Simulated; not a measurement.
# V_Cu in AlCuCl4 (P-42c), charge 0, part 2 of 2

Wanted: the geometry of V_Cu at charge 0 in AlCuCl4 (P-42c), and the states that it brings. We take a cell of 48 host atoms with 1 Cu taken out.

Plane-wave PAW DFT, PBEsol and LDA; relaxation and single points of a defect supercell.

So far: Set-up; Relaxation, PBEsol.

### 3. Single point on the relaxed structure

Level of this step: plane-wave PAW DFT, PBEsol; single point of a neutral defect supercell on the structure relaxed with PBEsol.

This run also reports how far each state near the gap is spread, and the spin density at the nuclei.

The input, q0_M1.point/input.yaml:

```yaml
crystal:
  checkpoint: "../q0_M1.relax.run"
  host: checkpoint
basis:
  ecutwfc: 420
  xc_grid: 2
hamiltonian:
  xc: pbesol
kpoints:
  mp_grid: { grid: [1, 1, 1] }
magnetization:
  spin_polarized: true
  initial_magnetization: 1
  spin_locking: { lock_magnetization: hard }
scf:
  occupations: { method: fermi_dirac, width: 0.01 }
  max_iter: 100
output:
  forces: true
  eigenvalues: true
  charged_corrections:
    epsilon: [3.12, 3.12, 3.28]
    static_epsilon: [4.27, 4.27, 5.45]
    defect_position: [0.25, 0.75, 0.5]
  eigenstates: { localisation: true }
  populations: true
  efg: {}
checkpoint:
  read: "../q0_M1.relax.run"
  write: "../q0_M1.point.run"
  compress: false
  write_wavefunctions: false
  write_every: 100000
```

On the command line:

```sh
dft run input.yaml --threads 4 --pin off --max-ram 6594MiB --backend cpu --events-out ev --progress --plain --runs-dir out
```

Numbers of over 12 decimals in the logs are rounded to 6 here.

The log of the run:

```text
[...]
crystal.checkpoint: the structure is that of <dir>, a `relax` run, at its step 5: its result, under pbesol at a charge of 0 e; 47 atoms read, 0 with a starting moment; crystal.structure_sha256 for this input is
[...]
Crystal: 47 atoms, lattice volume = 1158.261 Å³
Basis set: ecut = 420 eV, 22517 PW (Γ), exchange–correlation on 180×180×180 points (8 copies of the dense FFT grid, shifted against one another)
Bands: 238, of which v1, the nominal top of the filled ones, is band 191 counted from 1 (190 counted from 0)
Symmetry: 1 space group operations
[...]
k-points: 1
[...]
Starting moments: Σ|m| = 1 μB on 47 of 47 sites; this step starts from the density that it was given
[...]
SCF iter   9: F=-84318.059447 eV  HF=-84318.059447 eV  |F-HF|=1.28e-9  |Δ(HF+E_count)|=  8.73e-11  Δρ=4.49e-7 (↑1.05e-7 ↓4.49e-7)  dr2=2.17e-9  dr2_m=5.80e-10  M=1.000 μB ∫|m|=1.081 μB  ethr=3.02e-12  ⟨swp⟩=2.0  Hψ=865  notcnv=0
SCF 1 converged in 9 iterations: F = -84318.059447 eV  dr2 = 2.17e-9
[...]
SCF converged after 9 iterations
Stability checked in part: among states of this total moment the steps that led to this state did not find it unstable. No probe was made; neither looks for a lower state of another moment (fixed_total_moment; see scf.lower_state_search)
Magnetization: 1.0000 μB (191.0000 up, 190.0000 down)
Absolute magnetization: 1.0663 μB (∫|ρ↑−ρ↓|, with the PAW one-centre terms)
[...]
Per-site moments (μB) at R_I (Å): [(-0.000304051, 0.890069), (-0.000201039, 0.862761), (-0.000307792, 0.889837), [... 44 left out ...]
Free energy (F): -84318.059447 eV
[...]
Internal energy: -84318.058822 eV  (E = F + TS)
E sigma→0 (E₀):  -84318.059134 eV
Entropy (-TS):   -0.000625 eV (-0.013 meV/atom)
Fermi energy:    2.917133 (↑ 4.379861, ↓ 2.917131) eV
[...]
--- Forces (eV/Å), atoms counted from 1 ---
  atom   1  Al    -0.00796417    -0.00552961    -0.00459324
  atom   2  Al     0.01600465     0.01755678    -0.00391454
  [... 1 atom left out ...]
  atom   4  Al    -0.01027008    -0.01745625    -0.00020386
  atom   5  Al     0.01428026    -0.00083267     0.00350985
  atom   6  Al    -0.01599881     0.00100413    -0.00076000
  [... 11 atoms left out ...]
  atom  18  Cl     0.00219348     0.00415362     0.00168416
  [... 6 atoms left out ...]
  atom  25  Cl    -0.00083891    -0.00189623    -0.00147234
  [... 3 atoms left out ...]
  atom  29  Cl    -0.00739374     0.00163583    -0.00378424
  [... 3 atoms left out ...]
  atom  33  Cl     0.00510019    -0.00381625    -0.00055735
  [... 6 atoms left out ...]
  atom  40  Cl    -0.00498645    -0.00144718     0.00209527
  [... 4 atoms left out ...]
  atom  45  Cl     0.00687153    -0.00564785    -0.00053705
  [... 2 atoms left out ...]
  max |Σ_I F_I| component: 2.22e-6 eV/Å
--- PAW observables at the nuclei: V_zz in 10²¹ V/m², potentials from the cell's mean, atoms counted from 1 ---
  [... 2 lines on atoms farther from the defect left out ...]
  atom   2  Al V_zz =    -1.828846   η = 0.0502   by run symmetry: allowed
            electrostatic potential = -1223.388702 V   contact ρ = 10040.226539 e/Å³   contact ρ_s (e/Å³): all electrons -0.009554, valence -0.009648
  [... 2 lines on atoms farther from the defect left out ...]
  atom   4  Al V_zz =    -1.829317   η = 0.0637   by run symmetry: allowed
[...]
atom   5  Al V_zz =    -1.827180   η = 0.0689   by run symmetry: allowed
[...]
atom   6  Al V_zz =    -1.831373   η = 0.0719   by run symmetry: allowed
[...]
atom  18  Cl V_zz =   -11.628276   η = 0.9967   by run symmetry: allowed
[...]
atom  25  Cl V_zz =   +13.576845   η = 0.0533   by run symmetry: allowed
[...]
atom  29  Cl V_zz =   +13.562612   η = 0.0541   by run symmetry: allowed
[...]
atom  33  Cl V_zz =   +13.576718   η = 0.0552   by run symmetry: allowed
[...]
atom  40  Cl V_zz =   -11.649548   η = 0.9879   by run symmetry: allowed
[...]
atom  45  Cl V_zz =   +13.594890   η = 0.0528   by run symmetry: allowed
[...]
--- Band table (eV) ---
[...]
--- Löwdin populations: 47 sites ---
  site symbol       q [e]    m [muB]
     0     Al      2.1384    -0.0017
     1     Al      2.1387    -0.0013
  [... 1 atom left out ...]
     3     Al      2.1382    -0.0013
     4     Al      2.1379    -0.0013
     5     Al      2.1388    -0.0013
  [... 11 atoms left out ...]
    17     Cl      7.2887     0.0109
  [... 6 atoms left out ...]
    24     Cl      7.3011     0.0024
  [... 3 atoms left out ...]
    28     Cl      7.3013     0.0025
  [... 3 atoms left out ...]
    32     Cl      7.3010     0.0024
  [... 6 atoms left out ...]
    39     Cl      7.2881     0.0110
  [... 4 atoms left out ...]
    44     Cl      7.3012     0.0025
  [... 2 atoms left out ...]
  spilling = 0.007097 (of n_electrons = 381.000000)
```

Run time: 23 s. Hardware: 4 threads of Arm Neoverse V2, shared host; peak memory 2.1 GiB; 90 s of CPU time.

From eigenstates.tsv, first k-point; energies on the run's zero. The participation number counts the atoms that a state is spread over, of 47; bands count from 0.

```
spin  band  energy (eV)  occupation  participation  largest share on  share
down   184        2.804        1.00            6.9              Cu12   0.31
down   185        2.832        1.00            5.3               Cu9   0.37
down   186        2.832        1.00           10.0              Cu12   0.19
down   187        2.835        1.00            9.8              Cu12   0.19
down   188        2.842        1.00            3.3              Cu12   0.54
down   189        2.860        1.00            6.4              Cu10   0.23
down   190        2.971        0.01           12.2              Cu12   0.14
down   191        5.983        0.00           42.6               Cu9   0.04
down   192        7.164        0.00           22.7              Cu14   0.11
down   193        7.332        0.00           26.3              Cu15   0.07
down   194        7.434        0.00           33.6               Al7   0.06
  up   185        2.709        1.00            8.0              Cu12   0.26
  up   186        2.736        1.00            8.7               Cu9   0.23
  up   187        2.740        1.00            8.7               Cu9   0.22
  up   188        2.767        1.00           10.7               Cu9   0.14
  up   189        2.770        1.00           10.5               Cu9   0.14
  up   190        2.776        1.00           11.7               Cu9   0.17
  up   191        5.977        0.00           42.6               Cu9   0.04
  up   192        7.152        0.00           22.7              Cu14   0.11
  up   193        7.321        0.00           26.1              Cu15   0.07
  up   194        7.430        0.00           34.1               Al7   0.06
  up   195        7.437        0.00           38.8               Al3   0.05
```

Under PBEsol at the zone centre alone, the highest filled state is spin down, spread over 6 of 47 atoms, and the lowest empty one, 0.11 eV above it, is spin down, spread over 12 of 47 atoms.

Valence electrons by atom (Löwdin), nearest atoms first, with the excess over far atoms of the same element, which can also hold differences between inequivalent host sites (the log counts sites from 0):

```
atom  distance from the centre (Å)  electrons  excess
Cl25                          2.36      7.301   0.020
Cl45                          2.36      7.301   0.020
Cl33                          2.38      7.301   0.020
Cl29                          2.38      7.301   0.021
 Al4                          3.63      2.138   0.000
 Al2                          3.63      2.139   0.001
 Al5                          3.64      2.138   0.000
 Al6                          3.64      2.139   0.001
```

The largest moments in the atoms' spheres: Cu12 0.14, Cu13 0.11, Cu15 0.11, Cu11 0.11, Cu10 0.11, Cu14 0.09 μB.

Isotropic hyperfine couplings from the contact spin densities (Fermi contact term with core polarisation, no dipolar part), the largest:

```
atom  isotope  distance from the centre (Å)  contact spin density (e/Å³)  A (MHz)
Cu12     63Cu                          7.32                       -0.190    -33.3
Cu15     63Cu                          5.41                       -0.147    -25.9
Cu13     63Cu                          5.41                       -0.147    -25.8
Cu10     63Cu                          4.91                       -0.146    -25.7
Cu11     63Cu                          4.91                       -0.145    -25.5
Cu14     63Cu                          7.65                       -0.118    -20.8
 Cu9     63Cu                          7.31                       -0.102    -18.0
 Al3     27Al                          6.51                      -0.0124     -2.1
 Al8     27Al                          6.51                      -0.0123     -2.1
 Al1     27Al                          6.51                      -0.0123     -2.1
```

### 4. Single point, LDA

LDA on the same structure is run to see how far the result rests on the functional, though not on the errors that semilocal functionals share.

q0_M1.lda/input.yaml, as its differences from q0_M1.point/input.yaml of step 3:

```diff
@@ -7,3 +7,3 @@
 hamiltonian:
-  xc: pbesol
+  xc: lda
 kpoints:
@@ -24,8 +24,4 @@
     defect_position: [0.25, 0.75, 0.5]
-  eigenstates: { localisation: true }
-  populations: true
-  efg: {}
 checkpoint:
-  read: "../q0_M1.relax.run"
-  write: "../q0_M1.point.run"
+  write: "../q0_M1.lda.run"
   compress: false
```

The log of the run:

```text
[...]
Crystal: 47 atoms, lattice volume = 1158.261 Å³
Basis set: ecut = 420 eV, 22517 PW (Γ), exchange–correlation on 180×180×180 points (8 copies of the dense FFT grid, shifted against one another)
Bands: 238, of which v1, the nominal top of the filled ones, is band 191 counted from 1 (190 counted from 0)
Symmetry: 1 space group operations
[...]
k-points: 1
[...]
Starting moments: Σ|m| = 1 μB on 47 of 47 sites
[...]
SCF iter   1: F=—  HF=-83493.259583 eV  |F-HF|=—  |Δ(HF+E_count)|=         —  Δρ=4.95e-2 (↑4.79e-2 ↓4.95e-2)  dr2=1.23e2  dr2_m=7.73e-2  M=1.000 μB ∫|m|=1.037 μB  β_m=0.30  ethr=3.10e-3  ⟨swp⟩=7.5  Hψ=2138  notcnv=0  defer=43
[...]
Entropy (-TS):   -0.000596 eV (-0.013 meV/atom)
Fermi energy:    2.630044 (↑ 4.073386, ↓ 2.630001) eV
[...]
--- Forces (eV/Å), atoms counted from 1 ---
  atom   1  Al    -0.00627865    -0.00519150    -0.00500523
  atom   2  Al     0.02359659     0.01202701     0.00177138
  [... 1 atom left out ...]
  atom   4  Al    -0.01788750    -0.01190032     0.00508144
  atom   5  Al     0.00858935    -0.00887778    -0.00200542
  atom   6  Al    -0.01039713     0.00861245    -0.00611849
  [... 11 atoms left out ...]
  atom  18  Cl    -0.02910693    -0.15182414     0.02847185
  [... 6 atoms left out ...]
  atom  25  Cl    -0.07356552     0.09089585    -0.07398243
  [... 3 atoms left out ...]
  atom  29  Cl     0.08552089     0.07418853     0.06828544
  [... 3 atoms left out ...]
  atom  33  Cl    -0.08777870    -0.07626163     0.07187002
  [... 6 atoms left out ...]
  atom  40  Cl     0.15154157    -0.03158577    -0.02484330
  [... 4 atoms left out ...]
  atom  45  Cl     0.07925433    -0.09755821    -0.07327308
  [... 2 atoms left out ...]
  max |Σ_I F_I| component: 6.35e-6 eV/Å
--- Band table (eV) ---
[...]
[key lines of the parts left out:]
SCF converged after 33 iterations
Magnetization: 1.0000 μB (191.0000 up, 190.0000 down)
Free energy (F): -83456.909559 eV
```

It took 37 s on 4 threads; peak memory 1.9 GiB.

Under LDA at the zone centre alone the largest force component on this structure is 0.16 eV/Å, so it isn't at rest in these settings. Filled and empty levels lie 0.12 eV apart, against 0.11 eV under PBEsol at the same k-points.

The largest moments in the atoms' spheres: Cu12 0.14, Cu13 0.11, Cu15 0.11, Cu11 0.11, Cu10 0.11, Cu14 0.08 μB.

From the caveats of place-levels on the PBEsol run of this state at the zone centre alone, each cut to its opening words:

- charge 0 (1 μB): its only k-point is the zone centre, where a defect's energies can be off by tenths of an eV or more
- charge 0 (1 μB): its alignment with the host at atomic sites is doubtful: the mean over the far sites moves by +0.0832 eV from their farther parts to their nearer, more than [...]
- charge 0 (1 μB): its displacements don't fall off away from the defect: farther atoms stand 0.027 Å off the host's places
- charge 0 (1 μB): flagged: stability check not made

### 5. Summary of results

* charge: 0
* total moment: 1.00 μB, locked in the input
* energy gained in the first finished relaxation of this state as set up: 1.48 eV, from the randomly displaced start
* largest displacement from the ideal sites (PBEsol): 0.10 Å
* atoms nearest to the centre (PBEsol): Cl 2.36, Cl 2.36, Cl 2.38, Cl 2.38, Al 3.63, Al 3.63, Al 3.64, Al 3.64 Å
* highest filled state at the first k-point: spin down, spread over 6 of 47 atoms
* lowest empty state at the first k-point: 0.11 eV above it, spin down, spread over 12 of 47 atoms
* largest moment in an atom's sphere: 0.14 μB on Cu12
* largest moment in an atom's sphere: 0.14 μB on Cu12

At charge 0 the cell relaxes by 1.48 eV from its start (a figure that depends in part on that start) in its first finished relaxation; after the last one (PBEsol) atoms stand up to 0.10 Å from the ideal sites; at the first k-point the highest filled state is spread over 6 of 47 atoms and the lowest empty one lies 0.11 eV above it. place-levels (PBEsol) holds charge 0 at 1 μB, and puts (+1/0) at 0.00 eV (with band filling) and (0/−1) at 0.16 eV above the valence top, with a gap of 2.59 eV. The energy fell by 1.480 eV from the randomly displaced start; against the sites as typed, Cl29 ends farthest off, by 0.10 Å, once the mean shift is taken out. Under PBEsol the spin or a carrier reads as spread out; as far as it is, those hyperfine couplings shrink as the cell grows and aren't those of a centre alone. Limits: sampling at the zone centre alone can move energies of charged and open-shell states by tenths of an eV or more in cells of this size; PBEsol makes the gap too small and tends to spread out bound carriers.

[Logs are printed without paths, hosts, clocks, repeated set-up lines and the standing remarks that a program may print on its own settings, such as how far it seeks lower states.]

[Hosts, paths, dates, database ids (printed as entryN), source tags and the programs' standing remarks are cut or masked in the printed files.]

[A defect's name tells the site on which it was built; relaxed atoms can leave that site.]

[For some hosts the program warned that the k-mesh of the response run may be too coarse for force constants and the static dielectric constant; such warnings are not shown here.]
